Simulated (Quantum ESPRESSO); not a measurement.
# SrFeO3: which magnetic order is lowest, part 3 of 3

Wanted: the moments of SrFeO3 and the energy of each order that was tried.

Quantum ESPRESSO 7.5; PBE with U = 4.5 eV on Fe d (ortho-atomic projectors); plane waves with GBRV 1.5 PBE potentials, no spin-orbit coupling.

So far, absolute magnetization (μB): step 2 (run 1 (ferro +)) 4.27.

## Step 4: Start 3: antiferro q=(0,1/2,1/2) +−

The cell is doubled to 10 atoms to hold this order.

pw.in

```
&CONTROL
  calculation = 'scf'
  prefix = 'pwscf'
  outdir = './tmp'
  pseudo_dir = './pseudo'
  disk_io = 'nowf'
  tprnfor = .true.
  tstress = .true.
/
&SYSTEM
  ibrav = 0
  celldm(1) = 8
  nat = 10
  ntyp = 4
  ecutwfc = 40
  ecutrho = 280
  nbnd = 58
  occupations = 'smearing'
  smearing = 'fd'
  degauss = 0.00146997
  nspin = 2
  starting_magnetization(1) = 0
  starting_magnetization(2) = 0.25
  starting_magnetization(3) = -0.25
  starting_magnetization(4) = 0
/
&ELECTRONS
  conv_thr = 2d-08
  electron_maxstep = 150
  mixing_beta = 0.3
/
ATOMIC_SPECIES
Sr     87.6200 sr_pbe_v1.uspp.F.UPF
Fe1    55.8450 fe_pbe_v1.5.uspp.F.UPF
Fe2    55.8450 fe_pbe_v1.5.uspp.F.UPF
O      15.9990 o_pbe_v1.2.uspp.F.UPF
CELL_PARAMETERS alat
   0.9044261814408    0.0000000000000    0.0000000000000
   0.0000000000000    1.8088523628816    0.0000000000000
   0.0000000000000    0.9044261814408    0.9044261814408
ATOMIC_POSITIONS crystal
Sr      0.0000000000    0.0000000000    0.0000000000
Sr      0.0000000000    0.5000000000    0.0000000000
Fe1     0.5000000000    0.0000000000    0.5000000000
Fe2     0.5000000000    0.5000000000    0.5000000000
O       0.0000000000    0.0000000000    0.5000000000
O       0.0000000000    0.5000000000    0.5000000000
O       0.5000000000    0.7500000000    0.5000000000
O       0.5000000000    0.2500000000    0.5000000000
O       0.5000000000    0.2500000000    0.0000000000
O       0.5000000000    0.7500000000    0.0000000000
K_POINTS automatic
8 4 8 0 0 0
HUBBARD {ortho-atomic}
U Fe1-3d 4.5000
U Fe2-3d 4.5000
```

On the command line:

```sh
$ OMP_NUM_THREADS=1 mpirun -n 4 pw.x -nk 4 -in pw.in > pw.out
```

The log of the run:

```text
     [... lines left out ...]
Program PWSCF v.7.5 starts
     [... lines left out ...]
     number of atoms/cell      =           10
     [... lines left out ...]
     number of electrons       =        88.00
     number of Kohn-Sham states=           58
     kinetic-energy cutoff     =      40.0000  Ry
     charge density cutoff     =     280.0000  Ry
     scf convergence threshold =      2.0E-08
     [... lines left out ...]
     16 Sym. Ops., with inversion, found ( 8 have fractional translation)
     [... lines left out ...]
     number of k points=    45  Fermi-Dirac smearing, width (Ry)=  0.0015
     [... lines left out ...]
     iteration # 14     ecut=    40.00 Ry     beta= 0.30
     [... lines left out ...]
     Magnetic moment per site  (integrated on atomic sphere of radius R)
     atom   1 (R=0.264)  charge=  7.5412  magn= -0.0000
     atom   2 (R=0.264)  charge=  7.5412  magn= -0.0000
     atom   3 (R=0.187)  charge= 12.8097  magn=  3.4217
     atom   4 (R=0.187)  charge= 12.8097  magn= -3.4217
     atom   5 (R=0.187)  charge=  5.2832  magn=  0.0262
     atom   6 (R=0.187)  charge=  5.2832  magn= -0.0262
     atom   7 (R=0.187)  charge=  5.2875  magn=  0.0000
     atom   8 (R=0.187)  charge=  5.2875  magn=  0.0000
     atom   9 (R=0.187)  charge=  5.2875  magn=  0.0000
     atom  10 (R=0.187)  charge=  5.2875  magn=  0.0000
     [... lines left out ...]
     Tr[ns(  3)] (up, down, total) =   4.73258  1.02082  5.75340
     [... lines left out ...]
     Tr[ns(  4)] (up, down, total) =   1.02082  4.73258  5.75341
     [... lines left out ...]
     the Fermi energy is    10.5859 ev
!    total energy              =    -834.95408772 Ry
     estimated scf accuracy    <       0.00000002 Ry
     smearing contrib. (-TS)   =      -0.00027487 Ry
     [... lines left out ...]
     total magnetization       =    -0.00 Bohr mag/cell
     absolute magnetization    =     7.97 Bohr mag/cell
     convergence has been achieved in  14 iterations
     [... lines left out ...]
     Total force =     0.000001     Total SCF correction =     0.000014
     [... lines left out ...]
          total   stress  (Ry/bohr**3)                   (kbar)     P=       98.35
     [... lines left out ...]
```

The job ended after 3.3 min (4 MPI ranks of Arm Neoverse V1, shared host; peak memory 0.97 GiB).

Spin moment in the atom's sphere by atom:

```csv
atom,spin moment in the atom's sphere (μB)
Sr1,0.00
Sr2,0.00
Fe3,3.42
Fe4,-3.42
O5,0.03
O6,-0.03
O7,0.00
O8,0.00
O9,0.00
O10,0.00
```

Numbers from this step:

```
smearing term TS       : 0.003740 eV
pressure               : 9.835 GPa
magnetization          : 0 μB
absolute magnetization : 7.971 μB
final state            : antiferromagnetic
```

## Step 5: Run 4, typed as antiferro q=(0,0,1/2) +−

The cell is doubled to 10 atoms to hold this order.

pw.in

```
&CONTROL
  calculation = 'scf'
  prefix = 'pwscf'
  outdir = './tmp'
  pseudo_dir = './pseudo'
  disk_io = 'nowf'
  tprnfor = .true.
  tstress = .true.
/
&SYSTEM
  ibrav = 0
  celldm(1) = 8
  nat = 10
  ntyp = 4
  ecutwfc = 40
  ecutrho = 280
  nbnd = 58
  occupations = 'smearing'
  smearing = 'fd'
  degauss = 0.00146997
  nspin = 2
  starting_magnetization(1) = 0
  starting_magnetization(2) = 0.25
  starting_magnetization(3) = -0.25
  starting_magnetization(4) = 0
/
&ELECTRONS
  conv_thr = 2d-08
  electron_maxstep = 150
  mixing_beta = 0.3
/
ATOMIC_SPECIES
Sr     87.6200 sr_pbe_v1.uspp.F.UPF
Fe1    55.8450 fe_pbe_v1.5.uspp.F.UPF
Fe2    55.8450 fe_pbe_v1.5.uspp.F.UPF
O      15.9990 o_pbe_v1.2.uspp.F.UPF
CELL_PARAMETERS alat
   0.9044261814408    0.0000000000000    0.0000000000000
   0.0000000000000    0.9044261814408    0.0000000000000
   0.0000000000000    0.0000000000000    1.8088523628816
ATOMIC_POSITIONS crystal
Sr      0.0000000000    0.0000000000    0.0000000000
Sr      0.0000000000    0.0000000000    0.5000000000
Fe1     0.5000000000    0.5000000000    0.2500000000
Fe2     0.5000000000    0.5000000000    0.7500000000
O       0.0000000000    0.5000000000    0.2500000000
O       0.0000000000    0.5000000000    0.7500000000
O       0.5000000000    0.0000000000    0.2500000000
O       0.5000000000    0.0000000000    0.7500000000
O       0.5000000000    0.5000000000    0.0000000000
O       0.5000000000    0.5000000000    0.5000000000
K_POINTS automatic
8 8 4 0 0 0
HUBBARD {ortho-atomic}
U Fe1-3d 4.5000
U Fe2-3d 4.5000
```

The log of the run:

```text
     [... lines left out ...]
Program PWSCF v.7.5 starts
     [... lines left out ...]
     number of atoms/cell      =           10
     [... lines left out ...]
     number of electrons       =        88.00
     number of Kohn-Sham states=           58
     kinetic-energy cutoff     =      40.0000  Ry
     charge density cutoff     =     280.0000  Ry
     scf convergence threshold =      2.0E-08
     [... lines left out ...]
     16 Sym. Ops., with inversion, found ( 8 have fractional translation)
     [... lines left out ...]
     number of k points=    45  Fermi-Dirac smearing, width (Ry)=  0.0015
     [... lines left out ...]
     iteration # 14     ecut=    40.00 Ry     beta= 0.30
     [... lines left out ...]
     Magnetic moment per site  (integrated on atomic sphere of radius R)
     atom   1 (R=0.264)  charge=  7.5413  magn=  0.0000
     atom   2 (R=0.264)  charge=  7.5413  magn=  0.0000
     atom   3 (R=0.187)  charge= 12.7975  magn=  3.4461
     atom   4 (R=0.187)  charge= 12.7975  magn= -3.4461
     atom   5 (R=0.187)  charge=  5.2885  magn=  0.0394
     atom   6 (R=0.187)  charge=  5.2885  magn= -0.0394
     atom   7 (R=0.187)  charge=  5.2885  magn=  0.0394
     atom   8 (R=0.187)  charge=  5.2885  magn= -0.0394
     atom   9 (R=0.187)  charge=  5.2887  magn= -0.0000
     atom  10 (R=0.187)  charge=  5.2887  magn= -0.0000
     [... lines left out ...]
     Tr[ns(  3)] (up, down, total) =   4.73513  1.00165  5.73677
     [... lines left out ...]
     Tr[ns(  4)] (up, down, total) =   1.00165  4.73513  5.73677
     [... lines left out ...]
     the Fermi energy is    10.6919 ev
!    total energy              =    -834.96999081 Ry
     estimated scf accuracy    <          7.4E-09 Ry
     smearing contrib. (-TS)   =      -0.00022854 Ry
     [... lines left out ...]
     total magnetization       =     0.00 Bohr mag/cell
     absolute magnetization    =     8.23 Bohr mag/cell
     convergence has been achieved in  14 iterations
     [... lines left out ...]
     Total force =     0.000001     Total SCF correction =     0.000007
     [... lines left out ...]
          total   stress  (Ry/bohr**3)                   (kbar)     P=       91.53
     [... lines left out ...]
```

It took 2.8 min on 4 MPI ranks; peak memory 0.95 GiB.

This step gave:

- smearing term TS: 0.003109 eV
- pressure: 9.153 GPa
- magnetization: 0 μB
- absolute magnetization: 8.232 μB
- final state: antiferromagnetic
- largest moment: 3.446 μB

## Step 6: Ranking

An order is kept where moments of 0.15 μB or more survive with the typed signs; meshes match where a doubled cell samples the same k points as the first cell.

Orders:

```csv
start,final state,typed order kept,energy over the lowest (meV a seeded atom),largest site moment (μB),net moment (μB a cell of the first run),mesh matched,CPU time (s)
ferro +,ferromagnetic,yes,0,3.492,4,yes,101.4
"antiferro q=(1/2,1/2,1/2) +-",antiferromagnetic,yes,388.1,3.417,0.001799,yes,457.8
"antiferro q=(0,1/2,1/2) +-",antiferromagnetic,yes,208.5,3.422,0,yes,783
"antiferro q=(0,0,1/2) +-",antiferromagnetic,yes,100.4,3.446,0,yes,667.3
```

## Step 7: Occupations of the corrected shells in the lowest state

Occupations of the Hubbard shells:

```csv
block,type,shell,spin,electrons,occupation numbers
2,Fe,3d,up,4.748,0.879 0.879 0.997 0.997 0.997
2,Fe,3d,down,0.9698,0.145 0.145 0.145 0.267 0.267
```

## Step 8: What came out

```
lowest state found      : ferromagnetic (from ferro +)
largest site moment     : 3.49 μB
next state with moments : antiferromagnetic, 100 meV a seeded atom higher
```

What this shows: Only these 4 starts were compared; other wavevectors, canted and longer-period orders were not. A computed site moment is spin alone and hangs on the region that is counted: the program's spheres do not touch and miss the tail of the moment. Measured moments hold any orbital part as well, and belong to the order of the sample, which need not be the order of this run.

Calculation against experiment:

| quantity | measured | in the sphere | projected shell |
| --- | --- | --- | --- |
| moment (Fe) (μB) | 2.96 | 3.49 (+18.0 %) | 3.78 (+27.6 %) |

Measured values from arxiv:1207.0921 (2012).

**Verdict.** For the moment, of the levels listed nearest comes in the sphere (+18.0 %) and farthest projected shell (+27.6 %). No cell relaxation is part of this session.

[Logs and program files are shortened in this print: banners, set-up blocks, solver, clock and traceback lines can be left out without a mark of their own.]

[Logs are printed without paths, hosts, clocks, repeated set-up lines and the standing remarks that a program may print on its own settings, such as how far it seeks lower states.]

[Hosts, paths, dates, database ids (printed as entryN), source tags and the programs' standing remarks are cut or masked in the printed files.]

[Where a cell is said to come from a database of computed structures, the database is the Materials Project.]
